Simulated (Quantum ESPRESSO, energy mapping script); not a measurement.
## VCl2O monolayer: exchange couplings from total energies

How strongly do the moments of VCl2O monolayer couple under LDA+U (0.8 eV), QE, GBRV? The plan is to run several orders and fit a Heisenberg model.

Calculated with Quantum ESPRESSO 7.5; LDA with U = 0.8 eV on V d, ortho-atomic projectors; plane waves, U on orthogonalised atomic orbitals unless named otherwise, collinear spin, no spin–orbit coupling.

### 1. Starting point

The cell holds 4 atoms: 1 V, 2 Cl and 1 O. Its edges and angles: a = 3.642 Å, b = 3.518 Å, c = 18.329 Å, α = 90.0°, β = 90.0°, γ = 90.0°. It derives from VCl2O. one layer cut from the bulk crystal, unrelaxed, 15 A of vacuum. Vacuum lies along c.

Coordinates:

```cif
data_structure
_symmetry_space_group_name_H-M 'P 1'
_symmetry_Int_Tables_number 1
_cell_length_a 3.6422
_cell_length_b 3.5179
_cell_length_c 18.3294
_cell_angle_alpha 90.000
_cell_angle_beta 90.000
_cell_angle_gamma 90.000
_cell_volume 234.85
loop_
_atom_site_label
_atom_site_type_symbol
_atom_site_fract_x
_atom_site_fract_y
_atom_site_fract_z
_atom_site_occupancy
V1 V 0.50000 0.00000 0.50000 1
Cl2 Cl 0.50000 0.50000 0.40918 1
Cl3 Cl 0.50000 0.50000 0.59082 1
O4 O 0.00000 0.00000 0.50000 1
```

The cell comes from a database of computed structures, and need not be the one that the compound takes in experiment.

A Hubbard U penalises fractional filling of the shell. It raises the cost of virtual hops to the neighbours, so couplings that rest on such hops usually weaken. These runs use Quantum ESPRESSO.

### 2. Parallel start in cell A (8 atoms)

Each cell gets its own parallel run on the same mesh, so that most of the mesh error cancels in the differences.

The potential files are GBRV's for LDA; pw.x takes the functional from them.

Contents of pw.in:

```
&control
  calculation = 'scf'
  prefix = 'pw'
  outdir = './tmp/'
  pseudo_dir = './pseudo/'
  verbosity = 'low'
/
&system
  ibrav = 0
  nat = 8
  ntyp = 3
  ecutwfc = 45
  ecutrho = 360
  nbnd = 48
  occupations = 'smearing'
  smearing = 'fd'
  degauss = 0.00367493
  nspin = 2
  starting_magnetization(1) = 0.1538
/
&electrons
  conv_thr = 2.0e-08
  electron_maxstep = 120
  mixing_beta = 0.3
  mixing_mode = 'plain'
/
ATOMIC_SPECIES
  V 50.9415 V.upf
  Cl 35.4500 Cl.upf
  O 15.9990 O.upf
CELL_PARAMETERS angstrom
  3.64216000 3.51788800 0.00000000
  0.00000000 7.03577600 0.00000000
  0.00000000 0.00000000 18.32939500
ATOMIC_POSITIONS crystal
  V 0.50000000 0.75000000 0.50000000
  V 0.50000000 0.25000000 0.50000000
  Cl 0.50000000 0.00000000 0.40917900
  Cl 0.50000000 0.50000000 0.40917900
  Cl 0.50000000 0.00000000 0.59082100
  Cl 0.50000000 0.50000000 0.59082100
  O 0.00000000 0.00000000 0.50000000
  O 0.00000000 0.50000000 0.50000000
K_POINTS automatic
  7 7 1 0 0 0
HUBBARD {ortho-atomic}
U V-3d 0.8
```

Command:

```
$ OMP_NUM_THREADS=1 mpirun -n 4 pw.x -nk 4 -in pw.in > pw.out
```

What it wrote:

```text
Program PWSCF v.7.5 starts
[...]
unit-cell volume          =    3169.6825 (a.u.)^3
     number of atoms/cell      =            8
[...]
number of electrons       =        66.00
     number of Kohn-Sham states=           48
     kinetic-energy cutoff     =      45.0000  Ry
     charge density cutoff     =     360.0000  Ry
     scf convergence threshold =      2.0E-08
[...]
Exchange-correlation= SLA  PZ   NOGX NOGC
[...]
Hubbard projectors: ortho-atomic
     Hubbard parameters of DFT+U (Dudarev formulation) in eV:
[...]
atomic species   magnetization
[...]
8 Sym. Ops., with inversion, found
[...]
number of k points=    16  Fermi-Dirac smearing, width (Ry)=  0.0037
[...]
Number of occupied Hubbard levels =    6.0000
     Atomic wfc used for Hubbard projectors are orthogonalized
[...]
iteration #  1     ecut=    45.00 Ry     beta= 0.30
[...]
Number of occupied Hubbard levels =    5.1110
[...]
total energy              =    -487.82411860 Ry
     estimated scf accuracy    <       2.03757448 Ry
     total magnetization       =     2.00 Bohr mag/cell
     absolute magnetization    =     2.62 Bohr mag/cell
     iteration #  2     ecut=    45.00 Ry     beta= 0.30
[...]
total energy              =    -487.96989990 Ry
     estimated scf accuracy    <       2.46892888 Ry
     total magnetization       =     2.14 Bohr mag/cell
     absolute magnetization    =     4.12 Bohr mag/cell
     iteration #  3     ecut=    45.00 Ry     beta= 0.30
[...]
total energy              =    -488.34857515 Ry
     estimated scf accuracy    <       0.27554381 Ry
     total magnetization       =     2.00 Bohr mag/cell
     absolute magnetization    =     2.78 Bohr mag/cell
     iteration #  4     ecut=    45.00 Ry     beta= 0.30
[...]
total energy              =    -488.36000890 Ry
     estimated scf accuracy    <       0.04991479 Ry
     total magnetization       =     2.00 Bohr mag/cell
     absolute magnetization    =     2.95 Bohr mag/cell
     iteration #  5     ecut=    45.00 Ry     beta= 0.30
[...]
total energy              =    -488.36309092 Ry
     estimated scf accuracy    <       0.05538401 Ry
     total magnetization       =     2.00 Bohr mag/cell
     absolute magnetization    =     3.07 Bohr mag/cell
     iteration #  6     ecut=    45.00 Ry     beta= 0.30
[...]
total energy              =    -488.37406391 Ry
     estimated scf accuracy    <       0.00904177 Ry
     total magnetization       =     2.00 Bohr mag/cell
     absolute magnetization    =     2.85 Bohr mag/cell
     iteration #  7     ecut=    45.00 Ry     beta= 0.30
[...]
total energy              =    -488.37303510 Ry
     estimated scf accuracy    <       0.00676124 Ry
     total magnetization       =     2.00 Bohr mag/cell
     absolute magnetization    =     2.80 Bohr mag/cell
     iteration #  8     ecut=    45.00 Ry     beta= 0.30
[...]
total energy              =    -488.37378538 Ry
     estimated scf accuracy    <       0.00013992 Ry
     total magnetization       =     2.00 Bohr mag/cell
     absolute magnetization    =     2.82 Bohr mag/cell
     iteration #  9     ecut=    45.00 Ry     beta= 0.30
[...]
total energy              =    -488.37385733 Ry
     estimated scf accuracy    <       0.00003898 Ry
     total magnetization       =     2.00 Bohr mag/cell
     absolute magnetization    =     2.76 Bohr mag/cell
     iteration # 10     ecut=    45.00 Ry     beta= 0.30
[...]
total energy              =    -488.37386659 Ry
     estimated scf accuracy    <       0.00001184 Ry
     total magnetization       =     2.00 Bohr mag/cell
     absolute magnetization    =     2.75 Bohr mag/cell
     iteration # 11     ecut=    45.00 Ry     beta= 0.30
[...]
total energy              =    -488.37387102 Ry
     estimated scf accuracy    <       0.00000537 Ry
     total magnetization       =     2.00 Bohr mag/cell
     absolute magnetization    =     2.74 Bohr mag/cell
     iteration # 12     ecut=    45.00 Ry     beta= 0.30
[...]
total energy              =    -488.37387084 Ry
     estimated scf accuracy    <       0.00000405 Ry
     total magnetization       =     2.00 Bohr mag/cell
     absolute magnetization    =     2.74 Bohr mag/cell
     iteration # 13     ecut=    45.00 Ry     beta= 0.30
[...]
total energy              =    -488.37387164 Ry
     estimated scf accuracy    <       0.00000113 Ry
     total magnetization       =     2.00 Bohr mag/cell
     absolute magnetization    =     2.73 Bohr mag/cell
     iteration # 14     ecut=    45.00 Ry     beta= 0.30
[...]
total energy              =    -488.37387192 Ry
     estimated scf accuracy    <       0.00000020 Ry
[...]
SPIN  1
     eigenvalues:
       0.309  0.318  0.333  0.370  0.958
     eigenvectors (columns):
      -0.000  0.000  0.000 -0.492 -0.871
      -0.000  1.000 -0.000  0.000  0.000
      -0.000  0.000  1.000  0.000 -0.000
       0.000 -0.000 -0.000  0.871 -0.492
       1.000  0.000  0.000 -0.000  0.000
     occupation matrix ns (before diag.):
       0.816 -0.000 -0.000  0.252  0.000
      -0.000  0.318 -0.000  0.000  0.000
      -0.000 -0.000  0.333  0.000  0.000
       0.252  0.000  0.000  0.513 -0.000
[...]
SPIN  2
     eigenvalues:
[...]
eigenvectors (columns):
[...]
occupation matrix ns (before diag.):
[...]
------------------------ ATOM    2 ------------------------
     Tr[ns(  2)] (up, down, total) =   2.28868  1.12205  3.41073
     Atomic magnetic moment for atom   2 =   1.16662
     SPIN  1
     eigenvalues:
[...]
eigenvectors (columns):
[...]
occupation matrix ns (before diag.):
[...]
SPIN  2
     eigenvalues:
[...]
eigenvectors (columns):
[...]
occupation matrix ns (before diag.):
       0.135 -0.000 -0.000 -0.102  0.000
      -0.000  0.219 -0.000  0.000  0.000
      -0.000 -0.000  0.278  0.000  0.000
      -0.102  0.000  0.000  0.267 -0.000
       0.000  0.000  0.000 -0.000  0.223
     Number of occupied Hubbard levels =    6.8215
 ------ SPIN UP ------------
          k = 0.0000 0.0000 0.0000 ( 16193 PWs)   bands (ev):
   -68.0861 -68.0838 -42.4611 -42.4115 -42.1450 -42.1229 -42.1159 -42.1142
   -20.9234 -19.7845 -17.8213 -17.5253 -17.3373 -17.2666  -9.5702  -8.2789
    -7.6917  -7.6890  -7.0890  -6.6829  -6.6237  -6.4511  -6.3387  -6.0797
    -6.0638  -6.0423  -5.5766  -5.1519  -4.8990  -4.5904  -4.3820  -4.2702
    -3.9261  -3.3503  -3.2071  -2.5245  -1.0374  -0.9959  -0.9213  -0.9164
    -0.8483   0.9602   2.6663   3.0667   3.5024   4.1395   4.4448   4.8379
          k =-0.0993 0.1028 0.0000 ( 16142 PWs)   bands (ev):
   -68.0860 -68.0839 -42.4586 -42.4140 -42.1436 -42.1225 -42.1174 -42.1146
   -20.8720 -19.8462 -17.8028 -17.5114 -17.3698 -17.2781  -9.4234  -8.1773
    -7.6560  -7.6126  -7.1925  -6.7037  -6.6576  -6.6307  -6.4180  -6.1836
    -6.1742  -5.9709  -5.4487  -5.2859  -4.7535  -4.5989  -4.5761  -4.4238
[...]
k =-0.1986 0.2056 0.0000 ( 16135 PWs)   bands (ev):
[...]
k =-0.2979 0.3084 0.0000 ( 16160 PWs)   bands (ev):
[...]
k = 0.1986 0.0000 0.0000 ( 16173 PWs)   bands (ev):
[...]
k = 0.0000 0.2056 0.0000 ( 16162 PWs)   bands (ev):
[...]
k =-0.0993 0.3084 0.0000 ( 16148 PWs)   bands (ev):
[...]
k = 0.4965-0.3084 0.0000 ( 16167 PWs)   bands (ev):
[...]
k = 0.3972-0.2056 0.0000 ( 16163 PWs)   bands (ev):
[...]
k = 0.2979-0.1028 0.0000 ( 16170 PWs)   bands (ev):
[...]
k = 0.3972 0.0000 0.0000 ( 16125 PWs)   bands (ev):
[...]
k = 0.6951-0.3084 0.0000 ( 16150 PWs)   bands (ev):
[...]
k = 0.5958-0.2056 0.0000 ( 16155 PWs)   bands (ev):
[...]
k = 0.4965-0.1028 0.0000 ( 16153 PWs)   bands (ev):
[...]
k = 0.5958 0.0000 0.0000 ( 16170 PWs)   bands (ev):
[...]
k = 0.6951-0.1028 0.0000 ( 16156 PWs)   bands (ev):
[...]
------ SPIN DOWN ----------
          k = 0.0000 0.0000 0.0000 ( 16193 PWs)   bands (ev):
[...]
k =-0.0993 0.1028 0.0000 ( 16142 PWs)   bands (ev):
[...]
k =-0.1986 0.2056 0.0000 ( 16135 PWs)   bands (ev):
[...]
k =-0.2979 0.3084 0.0000 ( 16160 PWs)   bands (ev):
[...]
k = 0.1986 0.0000 0.0000 ( 16173 PWs)   bands (ev):
[...]
k = 0.0000 0.2056 0.0000 ( 16162 PWs)   bands (ev):
[...]
k =-0.0993 0.3084 0.0000 ( 16148 PWs)   bands (ev):
[...]
k = 0.4965-0.3084 0.0000 ( 16167 PWs)   bands (ev):
[...]
k = 0.3972-0.2056 0.0000 ( 16163 PWs)   bands (ev):
[...]
k = 0.2979-0.1028 0.0000 ( 16170 PWs)   bands (ev):
[...]
k = 0.3972 0.0000 0.0000 ( 16125 PWs)   bands (ev):
[...]
k = 0.6951-0.3084 0.0000 ( 16150 PWs)   bands (ev):
[...]
k = 0.5958-0.2056 0.0000 ( 16155 PWs)   bands (ev):
[...]
k = 0.4965-0.1028 0.0000 ( 16153 PWs)   bands (ev):
[...]
k = 0.5958 0.0000 0.0000 ( 16170 PWs)   bands (ev):
[...]
k = 0.6951-0.1028 0.0000 ( 16156 PWs)   bands (ev):
[...]
-20.9186 -20.0216 -17.7498 -17.5420 -17.4287 -17.3432  -9.4328  -7.8527
    -7.6328  -7.4752  -7.2986  -7.1601  -6.8610  -6.3399  -6.1243  -6.0416
    -5.9273  -5.3085  -5.1786  -5.0583  -4.9887  -4.7905  -4.7065  -4.3967
    -2.5003  -1.9818  -1.8095  -1.2615  -0.4596  -0.3616  -0.2982  -0.2382
    -0.2296   1.5459   4.3953   4.5922   4.9027   5.1863   5.2754   5.4964
     the Fermi energy is    -3.1747 ev
!    total energy              =    -488.37387193 Ry
     estimated scf accuracy    <          8.7E-09 Ry
     smearing contrib. (-TS)   =      -0.00124389 Ry
     internal energy E=F+TS    =    -488.37262804 Ry
     The total energy is F=E-TS. E is the sum of the following terms:
     one-electron contribution =   -2310.94721688 Ry
     hartree contribution      =    1157.57707914 Ry
     xc contribution           =     -90.12106869 Ry
     ewald contribution        =     755.01493484 Ry
     Hubbard energy            =       0.10364354 Ry
     total magnetization       =     2.00 Bohr mag/cell
     absolute magnetization    =     2.73 Bohr mag/cell
     convergence has been achieved in  15 iterations
=------------------------------------------------------------------------------=
   JOB DONE.
=------------------------------------------------------------------------------=
```

Elapsed: 3.3 min, on 4 MPI ranks of Arm Neoverse V2, shared host; peak memory 2.8 GiB.

Spin moment in the sphere by atom:

| atom | spin moment in the sphere (μB) |
| --- | --- |
| V1 | 0.816 |
| V2 | 0.816 |
| Cl3 | -0.020 |
| Cl4 | -0.020 |
| Cl5 | -0.020 |
| Cl6 | -0.020 |
| O7 | -0.106 |
| O8 | -0.106 |

The run ends ferromagnetic.

### 3. Run 2 (compensated +−; cell A, 8 atoms)

This order reverses 2 of the 2 neighbours at 3.52 Å and 2 of the 2 neighbours at 3.64 Å, counted for an average magnetic atom.

pw.in: that of step 2 with these lines changed.

```diff
@@ -10,6 +10,6 @@
   nat = 8
-  ntyp = 3
+  ntyp = 4
   ecutwfc = 45
   ecutrho = 360
-  nbnd = 48
+  nbnd = 46
   occupations = 'smearing'
@@ -19,2 +19,3 @@
   starting_magnetization(1) = 0.1538
+  starting_magnetization(2) = -0.1538
 /
@@ -27,3 +28,4 @@
 ATOMIC_SPECIES
-  V 50.9415 V.upf
+  V1 50.9415 V.upf
+  V2 50.9415 V.upf
   Cl 35.4500 Cl.upf
@@ -35,4 +37,4 @@
 ATOMIC_POSITIONS crystal
-  V 0.50000000 0.75000000 0.50000000
-  V 0.50000000 0.25000000 0.50000000
+  V1 0.50000000 0.75000000 0.50000000
+  V2 0.50000000 0.25000000 0.50000000
   Cl 0.50000000 0.00000000 0.40917900
@@ -46,2 +48,3 @@
 HUBBARD {ortho-atomic}
-U V-3d 0.8
+U V1-3d 0.8
+U V2-3d 0.8
```

What it wrote:

```text
[banner, memory and clock lines left out]
Program PWSCF v.7.5 starts
[...]
unit-cell volume          =    3169.6825 (a.u.)^3
     number of atoms/cell      =            8
[...]
number of electrons       =        66.00
     number of Kohn-Sham states=           46
     kinetic-energy cutoff     =      45.0000  Ry
     charge density cutoff     =     360.0000  Ry
     scf convergence threshold =      2.0E-08
[...]
Exchange-correlation= SLA  PZ   NOGX NOGC
[...]
Hubbard projectors: ortho-atomic
     Hubbard parameters of DFT+U (Dudarev formulation) in eV:
[...]
atomic species   magnetization
[...]
8 Sym. Ops., with inversion, found ( 4 have fractional translation)
[...]
number of k points=    16  Fermi-Dirac smearing, width (Ry)=  0.0037
[...]
Number of occupied Hubbard levels =    6.0000
     Atomic wfc used for Hubbard projectors are orthogonalized
[...]
iteration #  1     ecut=    45.00 Ry     beta= 0.30
[...]
Number of occupied Hubbard levels =    5.1473
[...]
total energy              =    -487.85324114 Ry
     estimated scf accuracy    <       1.98420931 Ry
     total magnetization       =     0.00 Bohr mag/cell
     absolute magnetization    =     2.38 Bohr mag/cell
     iteration #  2     ecut=    45.00 Ry     beta= 0.30
[...]
total energy              =    -488.02645851 Ry
     estimated scf accuracy    <       2.03593652 Ry
     total magnetization       =    -0.00 Bohr mag/cell
     absolute magnetization    =     3.20 Bohr mag/cell
     iteration #  3     ecut=    45.00 Ry     beta= 0.30
[...]
total energy              =    -488.35372416 Ry
     estimated scf accuracy    <       0.27501869 Ry
     total magnetization       =     0.00 Bohr mag/cell
     absolute magnetization    =     2.48 Bohr mag/cell
[...]
total energy              =    -488.37436810 Ry
[...]
iteration # 14     ecut=    45.00 Ry     beta= 0.30
[...]
total energy              =    -488.37436827 Ry
     estimated scf accuracy    <       0.00000007 Ry
     total magnetization       =    -0.00 Bohr mag/cell
     absolute magnetization    =     2.32 Bohr mag/cell
     iteration # 15     ecut=    45.00 Ry     beta= 0.30
[...]
Magnetic moment per site  (integrated on atomic sphere of radius R)
     atom   1 (R=0.148)  charge=  9.2140  magn=  0.7556
     atom   2 (R=0.148)  charge=  9.2140  magn= -0.7556
[...]
eigenvectors (columns):
[...]
occupation matrix ns (before diag.):
[...]
SPIN  2
     eigenvalues:
[...]
eigenvectors (columns):
[...]
occupation matrix ns (before diag.):
[...]
0.257  0.000  0.000  0.498 -0.000
       0.000  0.000  0.000 -0.000  0.292
     Number of occupied Hubbard levels =    6.8196
 ------ SPIN UP ------------
          k = 0.0000 0.0000 0.0000 ( 16193 PWs)   bands (ev):
   -68.1074 -67.0950 -42.4671 -42.1658 -42.1190 -41.9443 -40.9631 -40.8951
   -21.0276 -19.9056 -17.8288 -17.5326 -17.3451 -17.2737  -9.5571  -8.2804
    -7.6131  -7.5556  -7.0788  -6.6559  -6.5352  -6.5185  -6.3196  -6.1153
[...]
-0.3892   1.1786   2.6861   3.0724   3.5114   4.4662
          k =-0.0993 0.1028 0.0000 ( 16142 PWs)   bands (ev):
[...]
-0.4525   1.1575   2.8495   3.2122   3.6632   4.3492
          k =-0.1986 0.2056 0.0000 ( 16135 PWs)   bands (ev):
[...]
-0.1088   1.0832   3.2586   3.5924   4.0868   4.7419
          k =-0.2979 0.3084 0.0000 ( 16160 PWs)   bands (ev):
[...]
k = 0.1986 0.0000 0.0000 ( 16173 PWs)   bands (ev):
[...]
k = 0.0000 0.2056 0.0000 ( 16162 PWs)   bands (ev):
[...]
k = 0.4965-0.3084 0.0000 ( 16167 PWs)   bands (ev):
[...]
k = 0.3972-0.2056 0.0000 ( 16163 PWs)   bands (ev):
[...]
k = 0.2979-0.1028 0.0000 ( 16170 PWs)   bands (ev):
[...]
------ SPIN DOWN ----------
[...]
k =-0.2979 0.3084 0.0000 ( 16160 PWs)   bands (ev):
[...]
k =-0.0993 0.3084 0.0000 ( 16148 PWs)   bands (ev):
[...]
k = 0.3972 0.0000 0.0000 ( 16125 PWs)   bands (ev):
[...]
k = 0.4965-0.1028 0.0000 ( 16153 PWs)   bands (ev):
[...]
k = 0.5958 0.0000 0.0000 ( 16170 PWs)   bands (ev):
[...]
-0.4018   1.1715   4.3183   4.6264   4.8747   5.2401
          k = 0.6951-0.1028 0.0000 ( 16156 PWs)   bands (ev):
[...]
-5.9398  -5.3491  -5.1912  -5.1511  -4.9709  -4.7457  -4.7156  -4.4024
    -3.5603  -2.9782  -2.3855  -1.6309  -1.0556  -0.7111  -0.5652  -0.5475
    -0.4666   1.2837   4.3744   4.5605   4.8962   5.0989
     the Fermi energy is    -3.1129 ev
!    total energy              =    -488.37436827 Ry
     estimated scf accuracy    <          6.2E-09 Ry
     smearing contrib. (-TS)   =      -0.00024034 Ry
     internal energy E=F+TS    =    -488.37412792 Ry
     The total energy is F=E-TS. E is the sum of the following terms:
     one-electron contribution =   -2310.81175388 Ry
     hartree contribution      =    1157.42831851 Ry
     xc contribution           =     -90.10840628 Ry
     ewald contribution        =     755.01493484 Ry
     Hubbard energy            =       0.10277889 Ry
     total magnetization       =    -0.00 Bohr mag/cell
     absolute magnetization    =     2.32 Bohr mag/cell
     convergence has been achieved in  15 iterations
```

Elapsed: 3.4 min, on 4 MPI ranks; peak memory 2.8 GiB; 13 min of CPU time.

Spin moment in the sphere by atom:

| atom | spin moment in the sphere (μB) |
| --- | --- |
| V1 | 0.756 |
| V2 | -0.756 |
| Cl3 | 0.000 |
| Cl4 | 0.000 |
| Cl5 | 0.000 |
| Cl6 | 0.000 |
| O7 | 0.000 |
| O8 | 0.000 |

The run ends antiferromagnetic, 6.79 meV a magnetic atom below the parallel order of its cell, a difference that unlike orbital or electronic states can set, not exchange alone (energies taken at zero occupation width, not the printed F).

### 4. Order 3: parallel, cell B of 8 atoms

The parallel order again, as the reference for this cell.

This run holds the same structure in another cell (a 5.064 → 7.284 Å, b 7.036 → 3.518 Å, γ 46.0 → 90.0°).

Contents of pw.in:

```
&control
  calculation = 'scf'
  prefix = 'pw'
  outdir = './tmp/'
  pseudo_dir = './pseudo/'
  verbosity = 'low'
/
&system
  ibrav = 0
  nat = 8
  ntyp = 3
  ecutwfc = 45
  ecutrho = 360
  nbnd = 48
  occupations = 'smearing'
  smearing = 'fd'
  degauss = 0.00367493
  nspin = 2
  starting_magnetization(1) = 0.1538
/
&electrons
  conv_thr = 2.0e-08
  electron_maxstep = 120
  mixing_beta = 0.3
  mixing_mode = 'plain'
/
ATOMIC_SPECIES
  V 50.9415 V.upf
  Cl 35.4500 Cl.upf
  O 15.9990 O.upf
CELL_PARAMETERS angstrom
  7.28432000 0.00000000 0.00000000
  0.00000000 3.51788800 0.00000000
  0.00000000 0.00000000 18.32939500
ATOMIC_POSITIONS crystal
  V 0.25000000 0.00000000 0.50000000
  V 0.75000000 0.00000000 0.50000000
  Cl 0.25000000 0.50000000 0.40917900
  Cl 0.75000000 0.50000000 0.40917900
  Cl 0.25000000 0.50000000 0.59082100
  Cl 0.75000000 0.50000000 0.59082100
  O 0.00000000 0.00000000 0.50000000
  O 0.50000000 0.00000000 0.50000000
K_POINTS automatic
  4 7 1 0 0 0
HUBBARD {ortho-atomic}
U V-3d 0.8
```

What it wrote:

```text
[banner, memory and clock lines left out]
Program PWSCF v.7.5 starts
[...]
unit-cell volume          =    3169.6825 (a.u.)^3
     number of atoms/cell      =            8
[...]
number of electrons       =        66.00
     number of Kohn-Sham states=           48
     kinetic-energy cutoff     =      45.0000  Ry
     charge density cutoff     =     360.0000  Ry
[...]
The total energy is F=E-TS. E is the sum of the following terms:
     one-electron contribution =   -2310.96173322 Ry
     hartree contribution      =    1157.58987665 Ry
     xc contribution           =     -90.12016060 Ry
     ewald contribution        =     755.01493484 Ry
     Hubbard energy            =       0.10434846 Ry
     total magnetization       =     2.00 Bohr mag/cell
     absolute magnetization    =     2.75 Bohr mag/cell
     convergence has been achieved in  15 iterations
[key lines of the parts left out:]
!    total energy              =    -488.37413189 Ry
the Fermi energy is    -3.1814 ev
```

Run time: 2.3 min. Hardware: 4 MPI ranks; peak memory 2.6 GiB; 9.2 min of CPU time.

The run ends ferromagnetic. For each magnetic atom its energy differs from the parallel run of the first cell by -1.24 meV, an error that one common reference would have brought in.

[end of part 1 of 2]

[Logs and program files are shortened in this print: banners, set-up blocks, solver, clock and traceback lines can be left out without a mark of their own.]

[Logs are printed without paths, hosts, clocks, repeated set-up lines and the standing remarks that a program may print on its own settings, such as how far it seeks lower states.]

[Hosts, paths, dates, database ids (printed as entryN), source tags and the programs' standing remarks are cut or masked in the printed files.]

[Where a cell is said to come from a database of computed structures, the database is the Materials Project.]
